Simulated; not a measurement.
# Charge state 0 of V_O in CaO (Fm-3m), part 2 of 2

One charge state (0) of a vacancy in CaO (Fm-3m), run in a cell of 24 host atoms with 1 O taken out.

Plane-wave PAW DFT, r2SCAN; relaxation and single points of a defect supercell.

So far: The starting structure; Relaxing the atoms, r2SCAN.

## Step 3: Single point

Level of this step: plane-wave PAW DFT, r2SCAN; single point of a neutral defect supercell on the structure relaxed with r2SCAN; PAW set soft_1.

Defect states can disperse in a cell of this size, so the energy is taken again at a 2×2×2 shifted mesh, on the relaxed structure. This run also reports how far each state near the gap is spread.

The sampling is now a 2×2×2 shifted mesh.

Contents of q0.point/input.yaml:

```yaml
crystal:
  checkpoint: "../q0.relax.run"
  host: checkpoint
basis:
  ecutwfc: 500
  xc_grid: 2
hamiltonian:
  xc: r2scan
  pseudopotentials: { kind: paw, paw: { folder: soft_1 } }
kpoints:
  mp_grid: { grid: [2, 2, 2], shift: [0.5, 0.5, 0.5] }
scf:
  occupations: { method: fermi_dirac, width: 0.01 }
  max_iter: 100
output:
  forces: true
  eigenvalues: true
  charged_corrections:
    epsilon: 3.85
    static_epsilon: 16.67
    defect_position: [0.75, 0.25, 0.5]
  eigenstates: { localisation: true }
  populations: true
  band_densities: [{ bands: [v1, v1] }, { bands: [c1, c1] }]
  write_density: true
  write_potential: true
  volumetric_format: npy
checkpoint:
  read: "../q0.relax.run"
  write: "../q0.point.run"
  compress: false
  write_wavefunctions: false
  write_every: 100000
```

Launch:

```
> dft run input.yaml --threads 4 --pin off --max-ram 7536MiB --backend cpu --events-out ev --progress --plain --runs-dir out
```

Numbers of over 12 decimals in the logs are rounded to 6 here.

Output:

```text
[...]
crystal.checkpoint: the structure is that of <dir>, a `relax` run, at its step 7: its result, under r2scan at a charge of 0 e; 23 atoms read, 0 with a starting moment; crystal.structure_sha256 for this input is
[...]
Crystal: 23 atoms, lattice volume = 330.820 Å³
Basis set: ecut = 500 eV, 8407 PW (Γ), exchange–correlation on 100×100×150 points (8 copies of the dense FFT grid, shifted against one another)
Bands: 116, of which v1, the nominal top of the filled ones, is band 93 counted from 1 (92 counted from 0)
Symmetry: 1 space group operations
[...]
k-points: 4 of 8 (time reversal used)
[...]
SCF iter   7: F=-28155.803985 eV  HF=-28155.803985 eV  |F-HF|=2.26e-9  |Δ(HF+E_count)|=   4.55e-8  Δρ=2.23e-6  dr2=2.39e-8  dr2_τ=1.89e-9  ethr=5.38e-11  ⟨swp⟩=14.2  Hψ=3266  notcnv=0
SCF 1 converged in 7 iterations: F = -28155.803985 eV  dr2 = 2.39e-8
[...]
SCF converged after 7 iterations
Free energy (F): -28155.803985 eV
[...]
Internal energy: -28155.803985 eV  (E = F + TS)
E sigma→0 (E₀):  -28155.803985 eV
Fermi energy:    11.125294 eV
[...]
--- Forces (eV/Å), atoms counted from 1 ---
  atom   1  Ca    -0.00785800     0.00508030    -0.00092258
  atom   2  O     -0.01141033     0.02230812     0.02292138
  atom   3  Ca     0.14882594     0.12775821    -0.00322114
  atom   4  O      0.00099025     0.00113954    -0.00057505
  atom   5  Ca    -0.12863678    -0.14421508    -0.00209366
  [... 3 atoms left out ...]
  atom   9  Ca    -0.00728814    -0.00555466    -0.00883961
  atom  10  O     -0.00025535     0.00210721     0.00045527
  [... 5 atoms left out ...]
  atom  16  Ca     0.00052819     0.00678240     0.00453573
  atom  17  O      0.05638145     0.05542814     0.05185570
  [... 2 atoms left out ...]
  atom  20  Ca     0.12506216     0.14883456    -0.00207374
  atom  21  O      0.00097945    -0.00064721     0.00206639
  atom  22  Ca    -0.15533363    -0.12485168     0.00040971
  [... 1 atom left out ...]
  max |Σ_I F_I| component: 2.82e-2 eV/Å
--- Band table (eV) ---
[...]
[... further k-points left out ...]
--- Löwdin populations: 23 sites ---
  site symbol       q [e]
     0     Ca      8.3390
     1      O      7.3753
     2     Ca      8.4791
     3      O      7.3819
     4     Ca      8.4794
  [... 3 atoms left out ...]
     8     Ca      8.4858
     9      O      7.3798
  [... 5 atoms left out ...]
    15     Ca      8.4861
    16      O      7.3763
  [... 2 atoms left out ...]
    19     Ca      8.4792
    20      O      7.3818
    21     Ca      8.4788
  [... 1 atom left out ...]
  spilling = 0.021059 (of n_electrons = 186.000000)
--- Band densities, each state counted as filled ---
  window                                       electrons  max residual (eV)  cut levels
  bands: [v1, v1]                               2.000000             2.6e-9           0
  bands: [c1, c1]                               2.000000             3.0e-4           0
```

The job ended after 16 s (4 threads of Arm Neoverse V1, shared host; peak memory 1.2 GiB; 59 s of CPU time).

Under r2SCAN at a 2×2×2 shifted mesh the largest force component on this structure is 0.16 eV/Å, so it isn't at rest in these settings.

States next to the filling edge at the first k-point, on the run's own zero (eigenstates.tsv). The participation number counts the atoms that a state is spread over, of 23; bands count from 0.

```
spin  band  energy (eV)  occupation  participation  largest share on  share
both    87        6.584        2.00            7.9               O21   0.15
both    88        6.628        2.00            8.3               O10   0.21
both    89        6.654        2.00           11.2               O10   0.16
both    90        6.925        2.00           10.6                O4   0.12
both    91        6.970        2.00            8.7               O21   0.14
both    92       10.359        2.00            8.4              Ca16   0.14
both    93       11.710        0.00           19.7               Ca1   0.07
both    94       12.269        0.00           18.6               Ca3   0.07
both    95       12.486        0.00           18.6               Ca7   0.09
both    96       12.660        0.00           15.2              Ca16   0.11
both    97       12.738        0.00           15.1              Ca16   0.11
```

Under r2SCAN at the first k-point of a 2×2×2 shifted mesh, the highest filled state is spread over 8 of 23 atoms, and the lowest empty one, 1.35 eV above it, is spread over 20 of 23 atoms.

Löwdin populations of the atoms near the centre, and their excess over far atoms of the same element, which can also hold differences between inequivalent host sites (the log counts sites from 0):

```
atom  distance from the centre (Å)  electrons  excess
 Ca9                          2.42      8.486   0.145
Ca16                          2.43      8.486   0.145
Ca22                          2.45      8.479   0.138
Ca20                          2.45      8.479   0.138
 Ca5                          2.46      8.479   0.138
 Ca3                          2.46      8.479   0.138
 O21                          3.38      7.382   0.006
 O10                          3.38      7.380   0.004
```

Smooth density of the highest filled band in the ac plane at fractional y = 0.250, through the centre, with atoms of O within 0.45 Å of it.

Ten steps, logarithmic in the rise over the least value, from '_' (0.00 Å⁻³) to '@' (0.13 Å⁻³), each cell a mean:
```
__......________________........______
__..::::..______________..::::....____
__..::----..______________::==::..____
____..::====--__________..==++--..____
________--**++..________..==**==..____
________..----..__::::::....----..____
______________..::==++++++==::..______
____________..::==++**####****==--..__
____________..--++**%%%%%%%%%%##**==::
::__________..--++##%%@@@@@@@@%%##**==
==::::------::::++##%%@@@@@@@@@@@@%%**
++----++****++::==**%%@@@@@@@@@@@@%%##
**==::--++++++--::++##%%@@@@@@@@@@@@%%
##++--..::........--++##%%@@@@@@@@@@%%
##++--..__________..--++##%%%%@@@@%%%%
**++--..____________..::==**####%%%%##
++--::__________________..::==++******
--..__....________________....::--====
..__..==++::____________..==++::__....
____..==**==..____________--**==..____
______..::==--..________..::==--..____
__________::--::..______....--::..____
____________........______........____
________________..________........____
```
Columns run along a (6.8 Å), rows up along c (10.2 Å). Atoms in or near the plane, at fractional coordinates: O at (0.25, 0.17), O at (0.25, 0.50), O at (0.25, 0.83), O at (0.75, 0.17), O at (0.75, 0.83).

Smooth density of the lowest empty band in the ac plane at fractional y = 0.250, through the centre, with atoms of O within 0.45 Å of it.

Values in units of 1e-3 Å⁻³, 13 rows by 16 columns, each cell a mean:
```
4.9 3.3 2.6 2.3 2.8 4.4 6.3 6.3 4.5 3.3 3.0 3.4 4.1 5.8 7.7 7.3
4.4 2.2 1.6 2.9 3.1 2.3 3.4 4.9 4.0 2.2 2.3 4.2 5.0 3.0 3.6 5.4
4.4 3.7 2.1 2.7 4.0 2.5 2.0 3.6 5.3 4.4 3.0 4.7 5.0 2.7 1.4 2.7
5.0 6.1 5.1 3.3 2.3 2.1 2.7 4.1 6.5 7.8 6.3 3.9 2.6 2.3 2.6 3.3
4.8 3.9 3.6 3.4 3.5 4.8 6.3 6.6 5.8 5.0 4.4 4.4 5.2 6.6 7.6 6.7
6.7 2.9 1.2 1.5 2.0 2.9 6.0 8.5 7.3 4.2 1.8 1.1 2.2 5.0 8.6 9.9
8.6 5.4 2.3 3.0 4.1 1.9 3.0 6.7 9.2 7.4 3.7 1.1 0.4 1.6 4.7 8.1
8.0 7.9 4.9 2.4 1.8 1.4 1.9 4.2 8.2 9.8 7.5 4.2 2.1 1.7 2.8 5.4
5.8 5.7 4.9 3.9 3.7 4.3 4.7 4.7 5.1 6.0 6.1 5.3 4.9 5.2 5.8 5.9
5.1 2.8 1.8 1.7 2.2 3.5 5.4 5.7 3.8 2.3 1.7 1.7 2.4 4.2 6.8 7.4
4.5 2.7 2.1 4.2 4.6 2.1 2.2 3.9 3.9 2.1 1.9 5.1 7.5 4.3 2.9 4.4
5.1 5.1 3.1 2.0 2.2 1.9 1.7 3.3 5.8 5.8 3.7 3.2 3.2 2.3 1.8 3.0
5.4 6.3 5.5 3.9 3.0 3.2 3.7 4.4 5.9 7.4 7.0 5.4 4.5 4.2 4.2 4.4
```
Columns run along a (6.8 Å), rows up along c (10.2 Å). Atoms in or near the plane, at fractional coordinates: O at (0.25, 0.17), O at (0.25, 0.50), O at (0.25, 0.83), O at (0.75, 0.17), O at (0.75, 0.83).

Valence density in the ac plane at fractional y = 0.250, through the centre, with atoms of O within 0.45 Å of it. It is the smooth field of the valence electrons, not physical close to the nuclei.

Ten steps, logarithmic in the rise over the least value, from '_' (0.1 e/Å³) to '@' (7.0 e/Å³), each cell a mean:
```
__..::::..____________..::::..________
__::==++==--..______..--==++==::..____
__::++##%%##==::____..==**%%%%**--..__
__::++%%@@@@##==..__..--**@@@@%%**::__
____--**%%@@%%++::____..==##@@@@##==..
____..--++****++::..____::==****++==..
________..------::________..::----::..
______________..________________..____
__..::::..____________________________
__::==++==--..__________....__________
__::++##%%##==::________........______
__::++%%@@@@##==..______..........____
__..--**%%@@%%++::________........____
____..--++****++::..________......____
________..------::____________________
____________....______________________
__....::..____________..::....________
__::--====--..______..--==++==::..____
__::++##%%##==::____..==**%%##++--..__
__::++##@@@@##==..__..--**@@@@%%++::__
____--**%%@@%%++::____..==##@@@@##==..
____..--++****++--..____::==******==::
________::------::________..::----::..
____________....________________....__
```
Columns run along a (6.8 Å), rows up along c (10.2 Å). Atoms in or near the plane, at fractional coordinates: O at (0.25, 0.17), O at (0.25, 0.50), O at (0.25, 0.83), O at (0.75, 0.17), O at (0.75, 0.83).

From the caveats of place-levels on the r2SCAN run of this state at a 2×2×2 shifted mesh, each cut to its opening words:

- charge 0: its alignment with the host at atomic sites is doubtful: the mean over the far sites moves by +0.1112 eV from their farther parts to their nearer, more than [...]

## Step 4: What came out

| Item | Value |
| --- | --- |
| charge | 0 |
| total moment | none, the run has no spin polarisation |
| energy gained in the first finished relaxation of this state as set up | 0.34 eV, from the randomly displaced start |
| largest displacement from the ideal sites | 0.06 Å |
| atoms nearest to the centre | Ca 2.42, Ca 2.43, Ca 2.45, Ca 2.45, Ca 2.46, Ca 2.46 Å |
| highest filled state at the first k-point | spread over 8 of 23 atoms |
| lowest empty state at the first k-point | 1.35 eV above it, spread over 20 of 23 atoms |

What this shows: At charge 0 the cell relaxes by 0.34 eV from its start (a figure that depends in part on that start) in its first finished relaxation; after the last one (r2SCAN) atoms stand up to 0.06 Å from the ideal sites; at the first k-point the highest filled state is spread over 8 of 23 atoms and the lowest empty one lies 1.35 eV above it. place-levels (r2SCAN) holds charge 0 at 0 μB, and puts (+1/0) at 3.28 eV and (0/−1) at 4.20 eV (with band filling) above the valence top, with a gap of 4.20 eV. The energy fell by 0.341 eV from the randomly displaced start; against the sites as typed, Ca22 ends farthest off, by 0.06 Å, once the mean shift is taken out. What this leaves open: the images are only 6.8 Å apart; r2SCAN makes the gap too small and tends to spread out bound carriers; force components of up to 0.16 eV/Å remain in a run at the final settings.

[Logs are printed without paths, hosts, clocks, repeated set-up lines and the standing remarks that a program may print on its own settings, such as how far it seeks lower states.]

[Hosts, paths, dates, database ids (printed as entryN), source tags and the programs' standing remarks are cut or masked in the printed files.]

[A defect's name tells the site on which it was built; relaxed atoms can leave that site.]

[For some hosts the program warned that the k-mesh of the response run may be too coarse for force constants and the static dielectric constant; such warnings are not shown here.]
